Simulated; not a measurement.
**Rb2PtC2 (P-3m1): P_C, q = +1**

Aim: the structure, spin and electronic states of P_C in Rb2PtC2 (P-3m1) with charge +1. The model is a cell of 40 host atoms with 1 C taken out and 1 P put in.

Main program and level: unnamed code; plane-wave PAW DFT, PBEsol; relaxation and single points of a defect supercell at fixed charge in a uniform background.

**1. Set-up**

The cell holds 40 atoms: 16 Rb, 8 Pt, 15 C and 1 P. Its edges and angles: a = 10.682 Å, b = 10.682 Å, c = 10.394 Å, α = 90.0°, β = 90.0°, γ = 120.0°. It derives from Rb2PtC2 (space group P-3m1). Nearest the centre at fractional (0.500, 0.500, 0.689): P40 at 0.00 Å, C39 at 1.27 Å, Pt38 at 1.96 Å, Rb26 at 3.13 Å, Rb36 at 3.13 Å, Rb6 at 3.13 Å, Pt33 at 3.24 Å, Rb17 at 3.57 Å. The cell carries charge +1.

Structure file:

```xyz
40
Lattice="10.6823 0.0000 0.0000 -5.3412 9.2512 0.0000 0.0000 0.0000 10.3936" Properties=species:S:1:pos:R:3 pbc="T T T"
Rb    0.0000    3.0837    1.4291
Rb    2.6706    1.5419    3.7677
Pt    0.0000    0.0000    0.0000
C     0.0000    0.0000    3.2353
C     0.0000    0.0000    1.9615
Rb    0.0000    3.0837    6.6259
Rb    2.6706    1.5419    8.9645
Pt    0.0000    0.0000    5.1968
C     0.0000    0.0000    8.4321
C     0.0000    0.0000    7.1583
Rb   -2.6706    7.7093    1.4291
Rb    0.0000    6.1674    3.7677
Pt   -2.6706    4.6256    0.0000
C    -2.6706    4.6256    3.2353
C    -2.6706    4.6256    1.9615
Rb   -2.6706    7.7093    6.6259
Rb    0.0000    6.1674    8.9645
Pt   -2.6706    4.6256    5.1968
C    -2.6706    4.6256    8.4321
C    -2.6706    4.6256    7.1583
Rb    5.3412    3.0837    1.4291
Rb    8.0117    1.5419    3.7677
Pt    5.3412    0.0000    0.0000
C     5.3412    0.0000    3.2353
C     5.3412    0.0000    1.9615
Rb    5.3412    3.0837    6.6259
Rb    8.0117    1.5419    8.9645
Pt    5.3412    0.0000    5.1968
C     5.3412    0.0000    8.4321
C     5.3412    0.0000    7.1583
Rb    2.6706    7.7093    1.4291
Rb    5.3412    6.1674    3.7677
Pt    2.6706    4.6256    0.0000
C     2.6706    4.6256    3.2353
C     2.6706    4.6256    1.9615
Rb    2.6706    7.7093    6.6259
Rb    5.3412    6.1674    8.9645
Pt    2.6706    4.6256    5.1968
C     2.6706    4.6256    8.4321
P     2.6706    4.6256    7.1583
```

Known beforehand: the electronic dielectric constant, (3.53, 3.53, 15.04), and the static one, (6.22, 6.22, 25.74), computed on the host (DFPT, PBEsol).

The cell's shortest repeat is 10.4 Å.

**2. Relaxation, PBEsol**

The atoms start from small random displacements, which break the site symmetry. Forces are taken at one point at (¼, ¼, ¼). The cell holds 1 electron fewer than the neutral one, with a uniform background that keeps it neutral on the whole.

The input, qp1.relax/input.yaml:

```yaml
crystal:
  lattice:
    - [5.34116339, 3.0e-08, 0.0]
    - [-2.67058172, 4.62558317, 0.0]
    - [0.0, 0.0, 5.19680481]
  atoms:
    - { symbol: Rb, position: [0.33333333, 0.66666667, 0.27499644] }
    - { symbol: Rb, position: [0.66666667, 0.33333333, 0.72500356] }
    - { symbol: Pt, position: [0.0, 0.0, 0.0] }
    - { symbol: C, position: [0.0, 0.0, 0.62256141] }
    - { symbol: C, position: [0.0, 0.0, 0.37743859] }
  supercell: [2, 2, 2]
  defects: [{ substitution: { at: 39, symbol: P } }]
total_charge: 1
basis:
  ecutwfc: 420
  xc_grid: 2
hamiltonian:
  xc: pbesol
kpoints:
  mp_grid: { grid: [1, 1, 1], shift: [0.25, 0.25, 0.25] }
scf:
  occupations: { method: fixed }
  max_iter: 100
output:
  forces: true
  charged_corrections: { epsilon: [3.53, 3.53, 15.04], static_epsilon: [6.22, 6.22, 25.74] }
relax:
  f_tol: 0.02
  max_steps: 80
  random_displacement: { seed: 1797 }
checkpoint:
  write: "../qp1.relax.run"
  compress: false
  write_wavefunctions: true
  write_every: 100000
```

On the command line:

```sh
> dft run input.yaml --threads 2 --pin off --max-ram 3768MiB --backend cpu --events-out ev --progress --plain --runs-dir out
```

Numbers of over 12 decimals in the logs are rounded to 6 here.

What it wrote:

```text
[... repeated set-up lines and file paths are left out, and long positions are rounded to six places ...]
Engine: dft, aarch64-unknown-linux-gnu
Pseudopotentials: kind: paw
Pseudopotential: Rb, paw, valence charge 9, recommended cutoff 420 eV (normal), Rb.paw
Pseudopotential: Pt, paw, valence charge 18, recommended cutoff 420 eV (normal), Pt.paw
Pseudopotential: C, paw, valence charge 4, recommended cutoff 420 eV (normal), C.paw
Pseudopotential: P, paw, valence charge 5, recommended cutoff 420 eV (normal), P.paw
Functional definition: PBEsol
  exchange = pbesol_x
  correlation = pbesol_c
Crystal: 40 atoms, lattice volume = 1027.138 Å³
Basis set: ecut = 420 eV, 20021 PW (Γ), exchange–correlation on 144×144×144 points (8 copies of the dense FFT grid, shifted against one another)
Bands: 216, of which v1, the nominal top of the filled ones, is band 176 counted from 1 (175 counted from 0)
Symmetry: 1 space group operations
k-points: 1
Non-local potential: Rb, projectors of the file, l = 0: 3, l = 1: 2, l = 2: 2
Non-local potential: Pt, projectors of the file, l = 0: 3, l = 1: 2, l = 2: 2, l = 3: 1
Non-local potential: C, projectors of the file, l = 0: 2, l = 1: 2, l = 2: 1
Non-local potential: P, projectors of the file, l = 0: 2, l = 1: 2, l = 2: 2
PAW form: soft (Blöchl's): semilocal exchange-correlation on the pseudo side does not see the compensation charge
PAW frozen core: Rb, regenerated for the run's functional, and the local potential with it (the file was generated under x = pbe(κ = 0.804, μ = 0.219515), c = pbe(β = 0.066725))
PAW frozen core: Pt, regenerated for the run's functional, and the local potential with it (the file was generated under x = pbe(κ = 0.804, μ = 0.219515), c = pbe(β = 0.066725))
PAW frozen core: C, regenerated for the run's functional, and the local potential with it (the file was generated under x = pbe(κ = 0.804, μ = 0.219515), c = pbe(β = 0.066725))
PAW frozen core: P, regenerated for the run's functional, and the local potential with it (the file was generated under x = pbe(κ = 0.804, μ = 0.219515), c = pbe(β = 0.066725))
PAW one-centre angular grid: Rb, 110 points (default); XC on 64 Gauss nodes
PAW one-centre angular grid: Pt, 590 points (default); XC on 64 Gauss nodes
PAW one-centre angular grid: C, 110 points (default); XC on 64 Gauss nodes
PAW one-centre angular grid: P, 110 points (default); XC on 64 Gauss nodes
Initial density: superposition of atomic densities (neutral atoms scaled as one to the charged cell's electrons: chi_scale 0, normalization atom), corrected by the library's trained network
Initial wavefunctions: pseudopotential atomic-orbital guess
Functional: x = pbesol(κ = 0.804, μ = 0.123457), c = pbesol(β = 0.046)
SCF iter   1: F=—  HF=-154986.575675 eV  |F-HF|=—  |Δ(HF+E_count)|=         —  Δρ=9.05e-3  dr2=1.91e0  ethr=1.77e-3  ⟨swp⟩=5.0  Hψ=761  notcnv=0  defer=38
preconditioner: auto → Resta (q_TF=auto, 2.282 Å⁻¹)  ε∞=4.2  [insulator: Δε(μ)=1.700 eV  Ē_g=10.445 eV  n_scr=210 (ndim 8)  ℏωp=18.5 eV  f_vac=0.114  ε∞_Penn≈4.2]
SCF iter   2: F=—  HF=-154986.177963 eV  |F-HF|=—  |Δ(HF+E_count)|=   3.98e-1  Δρ=3.98e-3  dr2=3.71e-1  ethr=5.42e-4  ⟨swp⟩=3.0  Hψ=311  notcnv=0  defer=38
SCF iter   3: F=—  HF=-154986.113726 eV  |F-HF|=—  |Δ(HF+E_count)|=   6.42e-2  Δρ=1.68e-3  dr2=1.28e-1  ethr=1.05e-4  ⟨swp⟩=3.0  Hψ=256  notcnv=0  defer=38
SCF iter   4: F=—  HF=-154986.081318 eV  |F-HF|=—  |Δ(HF+E_count)|=   3.24e-2  Δρ=1.14e-3  dr2=4.80e-2  ethr=3.64e-5  ⟨swp⟩=3.0  Hψ=269  notcnv=0  defer=38
SCF iter   5: F=—  HF=-154986.068820 eV  |F-HF|=—  |Δ(HF+E_count)|=   1.25e-2  Δρ=4.83e-4  dr2=6.32e-3  ethr=1.36e-5  ⟨swp⟩=4.0  Hψ=368  notcnv=0  defer=38
SCF iter   6: F=—  HF=-154986.069246 eV  |F-HF|=—  |Δ(HF+E_count)|=   4.26e-4  Δρ=2.08e-4  dr2=7.95e-4  ethr=1.80e-6  ⟨swp⟩=3.0  Hψ=339  notcnv=0  defer=38
SCF iter   7: F=—  HF=-154986.069376 eV  |F-HF|=—  |Δ(HF+E_count)|=   1.30e-4  Δρ=8.89e-5  dr2=1.34e-4  ethr=2.26e-7  ⟨swp⟩=3.0  Hψ=311  notcnv=0  defer=38
SCF iter   8: F=—  HF=-154986.069443 eV  |F-HF|=—  |Δ(HF+E_count)|=   6.74e-5  Δρ=4.08e-5  dr2=2.79e-5  ethr=3.80e-8  ⟨swp⟩=3.0  Hψ=338  notcnv=0  defer=38
SCF iter   9: F=-154986.069457 eV  HF=-154986.069457 eV  |F-HF|=5.20e-7  |Δ(HF+E_count)|=   1.42e-5  Δρ=1.92e-5  dr2=7.12e-6  ethr=2.84e-9  ⟨swp⟩=5.0  Hψ=711  notcnv=0
SCF 1 converged in 9 iterations: F = -154986.069457 eV  dr2 = 7.12e-6
  greatest PAW one-centre occupation: 1.000 electrons in one spin orbital (limit 2), on the Pt atom at site 37 (counted from 0), in its partial waves of l = 0
relax step   1: F+E_penalty+E_count = -154986.06945667 eV  Δ(F+E_penalty+E_count) = +0.000e0 eV  max|allowed force component| = 1.351e1 eV/Å  Δτ_max = 0.0000 Å  (9 SCF iters, dr2 threshold 1.00e-5 eV, accepted)
[... the SCF cycles and remarks between the steps are left out from here to the last step ...]
relax step   2: F+E_penalty+E_count = -154989.14243217 eV  Δ(F+E_penalty+E_count) = -3.073e0 eV  max|allowed force component| = 5.913e0 eV/Å  Δτ_max = 0.1973 Å  (7 SCF iters, dr2 threshold 1.00e-4 eV, accepted)
relax step   3: F+E_penalty+E_count = -154989.54366177 eV  Δ(F+E_penalty+E_count) = -4.012e-1 eV  max|allowed force component| = 6.702e-1 eV/Å  Δτ_max = 0.0762 Å  (6 SCF iters, dr2 threshold 1.00e-4 eV, accepted)
relax step   4: F+E_penalty+E_count = -154989.56822968 eV  Δ(F+E_penalty+E_count) = -2.457e-2 eV  max|allowed force component| = 3.533e-1 eV/Å  Δτ_max = 0.2000 Å  (7 SCF iters, dr2 threshold 2.81e-5 eV, accepted)
relax step   5: F+E_penalty+E_count = -154989.58270493 eV  Δ(F+E_penalty+E_count) = -1.448e-2 eV  max|allowed force component| = 4.176e-1 eV/Å  Δτ_max = 0.0641 Å  (7 SCF iters, dr2 threshold 7.80e-6 eV, accepted)
relax step   6: F+E_penalty+E_count = -154989.63463681 eV  Δ(F+E_penalty+E_count) = -5.193e-2 eV  max|allowed force component| = 6.930e-1 eV/Å  Δτ_max = 0.2000 Å  (7 SCF iters, dr2 threshold 4.85e-5 eV, accepted)
relax step   7: F+E_penalty+E_count = -154989.63505815 eV  Δ(F+E_penalty+E_count) = -4.213e-4 eV  max|allowed force component| = 6.828e-1 eV/Å  Δτ_max = 0.1735 Å  (6 SCF iters, dr2 threshold 1.00e-4 eV, accepted)
relax step   8: F+E_penalty+E_count = -154989.67224728 eV  Δ(F+E_penalty+E_count) = -3.719e-2 eV  max|allowed force component| = 4.150e-2 eV/Å  Δτ_max = 0.0766 Å  (5 SCF iters, dr2 threshold 1.00e-4 eV, accepted)
relax step   9: F+E_penalty+E_count = -154989.67227654 eV  Δ(F+E_penalty+E_count) = -2.926e-5 eV  max|allowed force component| = 3.990e-2 eV/Å  Δτ_max = 0.0000 Å  (6 SCF iters, accepted)
relax step  10: F+E_penalty+E_count = -154989.67303726 eV  Δ(F+E_penalty+E_count) = -7.607e-4 eV  max|allowed force component| = 3.018e-2 eV/Å  Δτ_max = 0.0396 Å  (9 SCF iters, accepted)
relax step  11: F+E_penalty+E_count = -154989.67372760 eV  Δ(F+E_penalty+E_count) = -6.903e-4 eV  max|allowed force component| = 1.303e-2 eV/Å  Δτ_max = 0.0202 Å  (8 SCF iters, dr2 threshold 5.22e-7 eV, accepted)
iter 1 solved again at ethr=3.69e-11 eV; its pass at ethr=3.10e-3 eV (dr2=1.30e-7 eV) is discarded
SCF iter   1: F=—  HF=-154989.673781 eV  |F-HF|=—  |Δ(HF+E_count)|=         —  Δρ=2.58e-6  dr2=1.30e-7  ethr=3.69e-11  ⟨swp⟩=1.0  Hψ=544  notcnv=0  defer=38
SCF iter   2: F=-154989.673728 eV  HF=-154989.673728 eV  |F-HF|=8.61e-9  |Δ(HF+E_count)|=   5.30e-5  Δρ=1.38e-6  dr2=4.09e-8  ethr=2.84e-11  ⟨swp⟩=3.0  Hψ=816  notcnv=0
SCF 12 converged in 2 iterations: F = -154989.673728 eV  dr2 = 4.09e-8
relax step  12: F+E_penalty+E_count = -154989.67372766 eV  Δ(F+E_penalty+E_count) = -6.126e-8 eV  max|allowed force component| = 1.321e-2 eV/Å  Δτ_max = 0.0000 Å  (2 SCF iters, accepted)
NSCF: frozen V_eff on 1 k-points
the band table was solved once a step of the walk had ended and its energy, with any forces and stress, was formed, with the checks that follow a solve (1006 applications of the Hamiltonian). They found nothing against the state; [...]
SCF converged after 2 iterations
Free energy (F): -154989.673728 eV
Harris-Foulkes:  -154989.673728 eV  (|F-HF|=8.61e-9)
Internal energy: -154989.673728 eV  (E = F + TS)
E sigma→0 (E₀):  -154989.673728 eV
Fermi energy:    5.987473 eV
--- Per-component energies (eV) ---
  E_band       = -4383.884731
  E_kinetic    = 9583.528710
  E_local      = -36703.218734  (includes V_loc(G=0)·N_el)
  E_nonlocal   = 4865.786967
  E_hartree    = 13229.682365
  E_xc         = -4916.135608
  E_vxc        = -5534.230034  (∫ρ·V_xc dr)
  E_paw        = -117623.131780  (= ΣΔE_a)
  E_vpaw       = -3055.116094  (= ΣTr[D̂ρ^β])
  E_aug_tail   = 0.001658  (compensation charges beyond the density's cutoff)
  E_ewald      = -23430.824490
  E_core_change = 4.637185  (= ΣΔE_core)
  E_smearing   = -0.000000  (= −TS)
  E_closure    = -0.000000  (closes the sum)
  E_deformation_potential = 12.924674  (in the stress; not in F)
  Σ components = -154989.673728   (vs F -154989.673728, Δ=0.00e0)
--- Forces (eV/Å), atoms counted from 1 ---
  atom   1  Rb     0.00117558     0.00168027     0.00050893
  atom   2  Rb    -0.00135476    -0.00465155    -0.00128806
  atom   3  Pt     0.00025468     0.00044995     0.00147221
  atom   4  C      0.00030038     0.00024743    -0.00111019
  atom   5  C      0.00036326     0.00044620    -0.00167504
  atom   6  Rb    -0.00144456     0.00050289     0.00259072
  atom   7  Rb    -0.00061103    -0.00007795     0.00028648
  atom   8  Pt    -0.00079946     0.00138678    -0.00092038
  atom   9  C     -0.00007143     0.00162516     0.00073463
  atom  10  C     -0.00052969    -0.00094559     0.00060737
  atom  11  Rb    -0.00125049    -0.00086034     0.00104065
  atom  12  Rb    -0.00000267    -0.00099735    -0.00036825
  atom  13  Pt     0.00160310    -0.00238371     0.00050153
  atom  14  C     -0.00043721     0.00058248     0.00055973
  atom  15  C      0.00000834    -0.00018542    -0.00021013
  atom  16  Rb    -0.00132426    -0.00079130    -0.00040636
  atom  17  Rb     0.00012719    -0.00002468    -0.00052039
  atom  18  Pt     0.00127903    -0.00295285    -0.00314958
  atom  19  C     -0.00075638     0.00040310     0.00121021
  atom  20  C     -0.00142836     0.00127813    -0.00002291
  atom  21  Rb    -0.00076060     0.00199472    -0.00060511
  atom  22  Rb     0.00141993    -0.00081108    -0.00009759
  atom  23  Pt    -0.00072269     0.00101619     0.00155378
  atom  24  C     -0.00002677     0.00007667    -0.00018109
  atom  25  C      0.00058287     0.00097107    -0.00145746
  atom  26  Rb     0.00256446     0.00022707     0.00039118
  atom  27  Rb     0.00093789    -0.00088856    -0.00098805
  atom  28  Pt     0.00115993    -0.00017884    -0.00059116
  atom  29  C     -0.00020980    -0.00013923     0.00005184
  atom  30  C     -0.00038446    -0.00011147     0.00074966
  atom  31  Rb    -0.00010245    -0.00074981    -0.00061642
  atom  32  Rb     0.00068650     0.00148872     0.00008525
  atom  33  Pt    -0.00543030     0.00009272    -0.00171428
  atom  34  C      0.00083433    -0.00113730     0.00482141
  atom  35  C      0.00130624     0.00156794    -0.00073217
  atom  36  Rb     0.00128074     0.00155343    -0.00034568
  atom  37  Rb     0.00216281     0.00062741     0.00040493
  atom  38  Pt     0.00044837     0.00119356     0.00856524
  atom  39  C      0.00523665     0.00430539     0.00404950
  atom  40  P     -0.00608776    -0.00583518    -0.01320897
  max |Σ_I F_I| component: 2.40e-5 eV/Å
--- Charged-cell corrections in eV (Makov–Payne, q = +1.000 e, ε = [6.220, 6.220, 25.740]) ---
  F (periodic)     = -154989.673728  (uncorrected; the corrections below are reported, never added to it)
  E_corr1          = +0.171826  (monopole, q²α_M/2ε̄L, of the cell on which ε is isotropic)
  F Makov-Payne    = -154989.501902  (F + E_corr1; no measured alignment; for a localised charge, not one spread in a band: unchecked)
  no potential alignment in this run, which stands beside a crystal: run the host's input off dft write-host-input, and read the two finished runs by dft place-levels (neither reads a slab, a wire or a sheet, whose cell leaves a vacuum)
--- Band table (eV) ---
  k-point 0: bands = ["-91.9211", "-91.8383", "-90.8369", "-90.8361", [... 208 left out ...] "11.5272", "11.5607", "11.6326", "11.6529"]
--- Relaxed structure (12 steps of the walk, 12 accepted, 0 SCFs on fresh bases) ---
  F+E_penalty+E_count = -154989.67372766 eV   max|allowed force component| = 1.321e-2 eV/Å
  atoms:
    - { symbol: Rb, position: [0.175907, 0.336704, 0.137621] }
    - { symbol: Rb, position: [0.325040, 0.149996, 0.359152] }
    - { symbol: Pt, position: [0.004301, 0.006572, -0.002722] }
    - { symbol: C, position: [-0.002489, -0.004424, 0.308476] }
    - { symbol: C, position: [0.002616, 0.003258, 0.185741] }
    - { symbol: Rb, position: [0.116661, 0.307712, 0.629020] }
    - { symbol: Rb, position: [0.332356, 0.160938, 0.866528] }
    - { symbol: Pt, position: [-0.005133, -0.010381, 0.496872] }
    - { symbol: C, position: [0.001602, 0.002276, 0.808444] }
    - { symbol: C, position: [-0.002352, -0.007479, 0.685821] }
    - { symbol: Rb, position: [0.161823, 0.831113, 0.134149] }
    - { symbol: Rb, position: [0.322045, 0.676167, 0.357826] }
    - { symbol: Pt, position: [0.006095, 0.497282, -0.001544] }
    - { symbol: C, position: [-0.003589, 0.499634, 0.309597] }
    - { symbol: C, position: [0.003643, 0.498469, 0.186923] }
    - { symbol: Rb, position: [0.172022, 0.834935, 0.634523] }
    - { symbol: Rb, position: [0.333354, 0.668206, 0.868502] }
    - { symbol: Pt, position: [-0.007126, 0.502509, 0.498017] }
    - { symbol: C, position: [0.002389, 0.498312, 0.809596] }
    - { symbol: C, position: [-0.003286, 0.502927, 0.686994] }
    - { symbol: Rb, position: [0.677327, 0.325001, 0.142150] }
    - { symbol: Rb, position: [0.835631, 0.166416, 0.356325] }
    - { symbol: Pt, position: [0.496994, -0.003486, 0.001182] }
    - { symbol: C, position: [0.503082, 0.001362, 0.312460] }
    - { symbol: C, position: [0.497958, -0.002590, 0.189644] }
    - { symbol: Rb, position: [0.669760, 0.328312, 0.639756] }
    - { symbol: Rb, position: [0.829868, 0.164544, 0.873174] }
    - { symbol: Pt, position: [0.504510, 0.002891, 0.500917] }
    - { symbol: C, position: [0.499493, -0.001469, 0.812508] }
    - { symbol: C, position: [0.502048, 0.001079, 0.689613] }
    - { symbol: Rb, position: [0.674852, 0.844828, 0.140160] }
    - { symbol: Rb, position: [0.828793, 0.663509, 0.357844] }
    - { symbol: Pt, position: [0.542376, 0.514232, 0.004847] }
    - { symbol: C, position: [0.485851, 0.494691, 0.302529] }
    - { symbol: C, position: [0.523116, 0.507893, 0.186073] }
    - { symbol: Rb, position: [0.671743, 0.844716, 0.637470] }
    - { symbol: Rb, position: [0.861952, 0.680076, 0.857107] }
    - { symbol: Pt, position: [0.463290, 0.485702, 0.481612] }
    - { symbol: C, position: [0.527246, 0.508342, 0.827395] }
    - { symbol: P, position: [0.460207, 0.483250, 0.686136] }
```

It took 3.6 min on 2 threads of Arm Neoverse V1, shared host; peak memory 1.5 GiB; 7 min of CPU time.

The steps of the relaxation:

| step | energy less that of the first step (eV) | largest force component (eV/Å) |
| --- | --- | --- |
| 1 | 0.0000 | 13.5093 |
| 2 | -3.0730 | 5.9134 |
| 3 | -3.4742 | 0.6702 |
| 4 | -3.4988 | 0.3533 |
| 5 | -3.5132 | 0.4176 |
| 6 | -3.5652 | 0.6930 |
| 7 | -3.5656 | 0.6828 |
| 8 | -3.6028 | 0.0415 |
| 9 | -3.6028 | 0.0399 |
| 10 | -3.6036 | 0.0302 |
| 11 | -3.6043 | 0.0130 |
| 12 | -3.6043 | 0.0132 |

The atoms that moved most (Å, from the sites as typed, ahead of the random displacement, the mean shift of all atoms taken out):

| atom | dx | dy | dz | length |
| --- | --- | --- | --- | --- |
| Rb6 | -0.400 | -0.229 | -0.077 | 0.467 |
| Pt33 | 0.374 | 0.140 | 0.061 | 0.404 |
| Pt38 | -0.318 | -0.124 | -0.180 | 0.386 |
| P40 | -0.338 | -0.147 | -0.016 | 0.369 |
| C39 | 0.244 | 0.085 | 0.178 | 0.314 |
| Rb37 | 0.231 | 0.132 | -0.045 | 0.270 |
| C35 | 0.202 | 0.081 | -0.017 | 0.219 |
| Rb12 | -0.174 | 0.096 | -0.038 | 0.202 |

The relaxed structure:

```xyz
40
Lattice="10.6823 0.0000 0.0000 -5.3412 9.2512 0.0000 0.0000 0.0000 10.3936" Properties=species:S:1:pos:R:3 pbc="T T T"
Rb    0.0807    3.1149    1.4304
Rb    2.6710    1.3876    3.7329
Pt    0.0108    0.0608   -0.0283
C    -0.0030   -0.0409    3.2062
C     0.0105    0.0301    1.9305
Rb   -0.3973    2.8467    6.5378
Rb    2.6907    1.4889    9.0064
Pt    0.0006   -0.0960    5.1643
C     0.0050    0.0211    8.4026
C     0.0148   -0.0692    7.1282
Rb   -2.7105    7.6888    1.3943
Rb   -0.1713    6.2553    3.7191
Pt   -2.5910    4.6004   -0.0160
C    -2.7070    4.6222    3.2178
C    -2.6235    4.6114    1.9428
Rb   -2.6219    7.7241    6.5950
Rb   -0.0080    6.1817    9.0269
Pt   -2.7601    4.6488    5.1762
C    -2.6360    4.6100    8.4146
C    -2.7213    4.6527    7.1403
Rb    5.4995    3.0066    1.4774
Rb    8.0376    1.5395    3.7035
Pt    5.3277   -0.0323    0.0123
C     5.3668    0.0126    3.2476
C     5.3332   -0.0240    1.9711
Rb    5.4010    3.0373    6.6494
Rb    7.9861    1.5222    9.0754
Pt    5.3739    0.0267    5.2063
C     5.3436   -0.0136    8.4449
C     5.3573    0.0100    7.1676
Rb    2.6966    7.8156    1.4568
Rb    5.3095    6.1382    3.7193
Pt    3.0472    4.7572    0.0504
C     2.5478    4.5765    3.1444
C     2.8754    4.6986    1.9340
Rb    2.6640    7.8146    6.6256
Rb    5.5753    6.2915    8.9084
Pt    2.3548    4.4933    5.0057
C     2.9171    4.7028    8.5996
P     2.3350    4.4706    7.1314
```

The largest force component ends at 0.0132 eV/Å, within the tolerance of 0.02 eV/Å. The energy fell by 3.60 eV, counted from the randomly displaced start.

Neighbours of P40 at the end:

| atom | distance (Å) |
| --- | --- |
| C39 | 1.596 |
| Pt38 | 2.126 |
| Rb6 | 3.233 |
| Rb36 | 3.398 |
| Pt33 | 3.400 |
| Rb26 | 3.419 |
| Rb17 | 3.466 |
| Rb7 | 3.540 |

(Continued in part 2 of 3.)

[Logs are printed without paths, hosts, clocks, repeated set-up lines and the standing remarks that a program may print on its own settings, such as how far it seeks lower states.]

[Hosts, paths, dates, database ids (printed as entryN), source tags and the programs' standing remarks are cut or masked in the printed files.]

[A defect's name tells the site on which it was built; relaxed atoms can leave that site.]

[For some hosts the program warned that the k-mesh of the response run may be too coarse for force constants and the static dielectric constant; such warnings are not shown here.]
